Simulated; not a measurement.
# O_i (4-fold void) (+1) in a 72-atom cell of SnO2 (P4_2/mnm), part 3 of 3

How does the lattice of SnO2 (P4_2/mnm) respond to O_i (4-fold void) at charge +1, and which states lie at the filling edge? The model is a cell of 72 host atoms with 1 O put in.

Plane-wave PAW DFT, PBEsol; relaxation and single points of a defect supercell at fixed charge in a uniform background.

So far. Step 3 (Levels and charges at this geometry): Under PBEsol at the first k-point of a 2×2×2 shifted mesh, the highest filled state is spin down, spread over 17 of 73 atoms, and the lowest empty one, 0.38 eV above it, is spin down, spread over 4 of 73 atoms.

## (4) A variation

Level of this step: plane-wave PAW DFT, PBEsol; relaxation of a defect supercell at fixed charge, one choice changed; PAW set soft_1.

The first relaxation is repeated from another random start, with a change in its input.

File qp1_M1.try0/input.yaml:

```yaml
crystal:
  lattice:
    - [4.76829321, 0.0, 0.0]
    - [0.0, 4.76893569, 0.0]
    - [0.0, 0.0, 3.21137958]
  atoms:
    - { symbol: Sn, position: [0.5, 0.5, 0.5] }
    - { symbol: Sn, position: [0.0, 0.0, 0.0] }
    - { symbol: O, position: [0.3062512, 0.30634092, 0.0] }
    - { symbol: O, position: [0.8062512, 0.19365908, 0.5] }
    - { symbol: O, position: [0.1937488, 0.80634092, 0.5] }
    - { symbol: O, position: [0.6937488, 0.69365908, 0.0] }
  supercell: [2, 2, 3]
  defects: [{ interstitial: { symbol: O, position: [0.25, 0.0, 0.727055] } }]
total_charge: 1
basis:
  ecutwfc: 420
  xc_grid: 2
hamiltonian:
  xc: pbesol
  pseudopotentials: { kind: paw, paw: { folder: soft_1 }, xc_functional: pbe }
kpoints:
  mp_grid: { grid: [1, 1, 1], shift: [0.25, 0.25, 0.25] }
magnetization:
  spin_polarized: true
  initial_magnetization: 1
  spin_locking: { lock_magnetization: hard }
scf:
  occupations: { method: fixed }
  max_iter: 60
output:
  forces: true
  charged_corrections:
    epsilon: [4.6, 4.6, 4.91]
    static_epsilon: [13.48, 13.48, 10.41]
    defect_position: [0.25, 0.0, 0.727055]
relax:
  f_tol: 0.02
  max_steps: 40
  random_displacement: { amplitude: 0.15, seed: 737 }
```

Started as:

```
$ dft run input.yaml --threads 4 --pin off --max-ram 15073MiB --backend cpu --events-out ev --progress --plain --runs-dir out
```

Numbers of over 12 decimals in the logs are rounded to 6 here.

The program printed:

```text
[...]
Crystal: 73 atoms, lattice volume = 876.309 Å³
Basis set: ecut = 420 eV, 17113 PW (Γ), exchange–correlation on 128×128×144 points (8 copies of the dense FFT grid, shifted against one another)
Bands: 388, of which v1, the nominal top of the filled ones, is band 315 counted from 1 (314 counted from 0)
Symmetry: 1 space group operations
k-points: 1
[...]
Starting moments: Σ|m| = 1 μB on 73 of 73 sites
[...]
SCF iter   1: F=—  HF=-170284.182510 eV  |F-HF|=—  |Δ(HF+E_count)|=         —  Δρ=5.06e-2 (↑5.03e-2 ↓5.06e-2)  dr2=1.38e2  dr2_m=2.53e-2  M=1.000 μB ∫|m|=1.023 μB  β_m=0.30  ethr=3.10e-3  ⟨swp⟩=4.0  Hψ=2515  notcnv=0  defer=138
[...]
SCF iter  16: F=-170266.593765 eV  HF=-170266.593766 eV  |F-HF|=1.12e-6  |Δ(HF+E_count)|=   2.60e-7  Δρ=9.35e-6 (↑6.08e-6 ↓9.35e-6)  dr2=1.41e-6  dr2_m=1.66e-7  M=1.000 μB ∫|m|=1.139 μB  ethr=2.76e-10  ⟨swp⟩=3.0  Hψ=1704  notcnv=0
SCF 1 converged in 16 iterations: F = -170266.593765 eV  dr2 = 1.41e-6
[...]
relax step   1: F+E_penalty+E_count = -170266.59376512 eV  Δ(F+E_penalty+E_count) = +0.000e0 eV  max|allowed force component| = 8.425e0 eV/Å  Δτ_max = 0.0000 Å  (16 SCF iters, dr2 threshold 1.00e-5 eV, accepted)
[...]
relax step   2: F+E_penalty+E_count = -170280.29723791 eV  Δ(F+E_penalty+E_count) = -1.370e1 eV  max|allowed force component| = 2.143e0 eV/Å  Δτ_max = 0.1953 Å  (9 SCF iters, dr2 threshold 1.00e-4 eV, accepted)
[...]
relax step   5: F+E_penalty+E_count = -170283.89688734 eV  Δ(F+E_penalty+E_count) = -1.390e-1 eV  max|allowed force component| = 4.628e-1 eV/Å  Δτ_max = 0.1556 Å  (8 SCF iters, dr2 threshold 1.00e-4 eV, accepted)
[...]
relax step  10: F+E_penalty+E_count = -170284.02497652 eV  Δ(F+E_penalty+E_count) = -1.128e-3 eV  max|allowed force component| = 2.977e-2 eV/Å  Δτ_max = 0.0222 Å  (10 SCF iters, accepted)
[...]
relax step  11: F+E_penalty+E_count = -170284.02550255 eV  Δ(F+E_penalty+E_count) = -5.260e-4 eV  max|allowed force component| = 1.800e-2 eV/Å  Δτ_max = 0.0138 Å  (9 SCF iters, accepted)
NSCF: frozen V_eff on 1 k-points
[...]
SCF converged after 9 iterations
[...]
Magnetization: 1.0000 μB (315.0000 up, 314.0000 down)
Absolute magnetization: 1.1034 μB (∫|ρ↑−ρ↓|, with the PAW one-centre terms)
[...]
Per-site moments (μB) at R_I (Å): [(-6.427154565926867e-6, 0.849067), (-0.000254344, 0.849524), (0.00300076, 0.851333), [... 70 left out ...]
Free energy (F): -170284.025503 eV
[...]
Internal energy: -170284.025503 eV  (E = F + TS)
E sigma→0 (E₀):  -170284.025503 eV
Fermi energy:    9.137343 (↑ 9.070563, ↓ 9.137343) eV
[...]
--- Forces (eV/Å), atoms counted from 1 ---
  atom   1  Sn     0.00431136    -0.00001207     0.00593443
  atom   2  Sn     0.00433434    -0.00449489    -0.00184157
  [... 10 atoms left out ...]
  atom  13  Sn    -0.00054507     0.00618426     0.00797940
  atom  14  Sn    -0.00608914    -0.00951984     0.00781466
  atom  15  O      0.00330069     0.00358441    -0.00032083
  atom  16  O      0.00103636     0.00037634    -0.00289792
  [... 12 atoms left out ...]
  atom  29  O      0.00139099    -0.00775684     0.00447946
  [... 1 atom left out ...]
  atom  31  Sn    -0.00372750    -0.00185823     0.00170143
  [... 3 atoms left out ...]
  atom  35  O     -0.00189178     0.00438225    -0.00575210
  atom  36  O     -0.00207173     0.00042741    -0.00235084
  [... 13 atoms left out ...]
  atom  50  Sn     0.00164479     0.00170866    -0.00045403
  [... 22 atoms left out ...]
  atom  73  O      0.01800194    -0.00564304    -0.00733194
  max |Σ_I F_I| component: 4.74e-5 eV/Å
[...]
--- Band table (eV) ---
[...]
--- Relaxed structure (11 steps of the walk, 11 accepted, 0 SCFs on fresh bases) ---
  F+E_penalty+E_count = -170284.02550255 eV   max|allowed force component| = 1.800e-2 eV/Å
  atoms:
    - { symbol: Sn, position: [0.245317, 0.247147, 0.167030] }
    - { symbol: Sn, position: [0.001414, 0.001308, 0.000470] }
    [... 10 atoms left out ...]
    - { symbol: Sn, position: [0.262116, 0.267828, 0.841616] }
    - { symbol: Sn, position: [-0.017907, -0.020122, 0.668371] }
    - { symbol: O, position: [0.140320, 0.190198, 0.664953] }
    - { symbol: O, position: [0.402222, 0.103263, 0.833075] }
    [... 12 atoms left out ...]
    - { symbol: O, position: [0.087121, 0.890035, 0.497179] }
    [... 1 atom left out ...]
    - { symbol: Sn, position: [0.251113, 0.747134, 0.834788] }
    [... 3 atoms left out ...]
    - { symbol: O, position: [0.085707, 0.888606, 0.838346] }
    - { symbol: O, position: [0.350219, 0.842240, 0.667333] }
    [... 13 atoms left out ...]
    - { symbol: Sn, position: [0.498287, 0.001671, 0.666945] }
    [... 22 atoms left out ...]
    - { symbol: O, position: [0.187637, 0.051645, 0.664310] }
```

The job ended after 6.8 min (4 threads of Arm Neoverse V2, shared host; peak memory 3.5 GiB; 27 min of CPU time).

The change under test: another random start. Keys that steer the run, such as step limits, occupations and the start, can differ too, as the input shows.

The steps of the relaxation:

| step | energy less that of the first step (eV) | largest force component (eV/Å) |
| --- | --- | --- |
| 1 | 0.0000 | 8.4248 |
| 2 | -13.7035 | 2.1427 |
| 3 | -16.4644 | 1.4213 |
| 4 | -17.1641 | 0.6908 |
| 5 | -17.3031 | 0.4628 |
| 6 | -17.3845 | 0.7220 |
| 7 | -17.4204 | 0.1019 |
| 8 | -17.4271 | 0.0620 |
| 9 | -17.4301 | 0.0351 |
| 10 | -17.4312 | 0.0298 |
| 11 | -17.4317 | 0.0180 |

The atoms that moved most (Å, from the sites as typed, ahead of the random displacement, the mean shift of all atoms taken out):

| atom | dx | dy | dz | length |
| --- | --- | --- | --- | --- |
| O73 | -0.589 | 0.472 | -0.602 | 0.965 |
| O15 | -0.116 | 0.333 | -0.014 | 0.353 |
| Sn14 | -0.165 | -0.213 | 0.019 | 0.270 |
| Sn7 | 0.131 | 0.155 | -0.071 | 0.215 |
| Sn13 | 0.121 | 0.149 | 0.082 | 0.209 |
| O35 | -0.101 | -0.160 | 0.051 | 0.195 |
| O29 | -0.087 | -0.146 | -0.025 | 0.172 |
| O72 | -0.113 | -0.099 | 0.010 | 0.151 |

With the change (another random start) the relaxation ends 0.000 eV above the first, level with it.

## (5) What came out

```
charge                                                                 : +1
total moment                                                           : 1.00 μB, locked in the input
energy gained in the first finished relaxation of this state as set up : 3.77 eV, from the start as set up
largest displacement from the places given at the start                : 0.97 Å
neighbours of O73                                                      : O 1.40, Sn 2.08, O 2.42, O 2.49, O 2.52, O 2.65, O 2.66 Å
highest filled state at the first k-point                              : spin down, spread over 17 of 73 atoms
lowest empty state at the first k-point                                : 0.38 eV above it, spin down, spread over 4 of 73 atoms
largest moment in an atom's sphere                                     : 0.32 μB on O73
largest contact hyperfine coupling                                     : 178 MHz (119Sn, Sn14)
```

What this shows: At charge +1 the cell relaxes by 3.77 eV from its start (a figure that depends in part on that start) in its first finished relaxation; after the last one (PBEsol) atoms stand up to 0.97 Å from the places given at the start; at the first k-point the highest filled state is spread over 17 of 73 atoms and the lowest empty one lies 0.38 eV above it. The energy fell by 3.770 eV from the randomly displaced start; against the sites as typed, O73 ends farthest off, by 0.97 Å, once the mean shift is taken out. O73 ends 0.97 Å from where it was put, so the defect's name tells the start alone. With the change (another random start) the relaxation ends 0.000 eV above the first, level with it. Keep in mind: PBEsol makes the gap too small and tends to spread out bound carriers; spin–orbit coupling, which can matter with heavy atoms, is left out.

[Logs are printed without paths, hosts, clocks, repeated set-up lines and the standing remarks that a program may print on its own settings, such as how far it seeks lower states.]

[Hosts, paths, dates, database ids (printed as entryN), source tags and the programs' standing remarks are cut or masked in the printed files.]

[A defect's name tells the site on which it was built; relaxed atoms can leave that site.]

[For some hosts the program warned that the k-mesh of the response run may be too coarse for force constants and the static dielectric constant; such warnings are not shown here.]
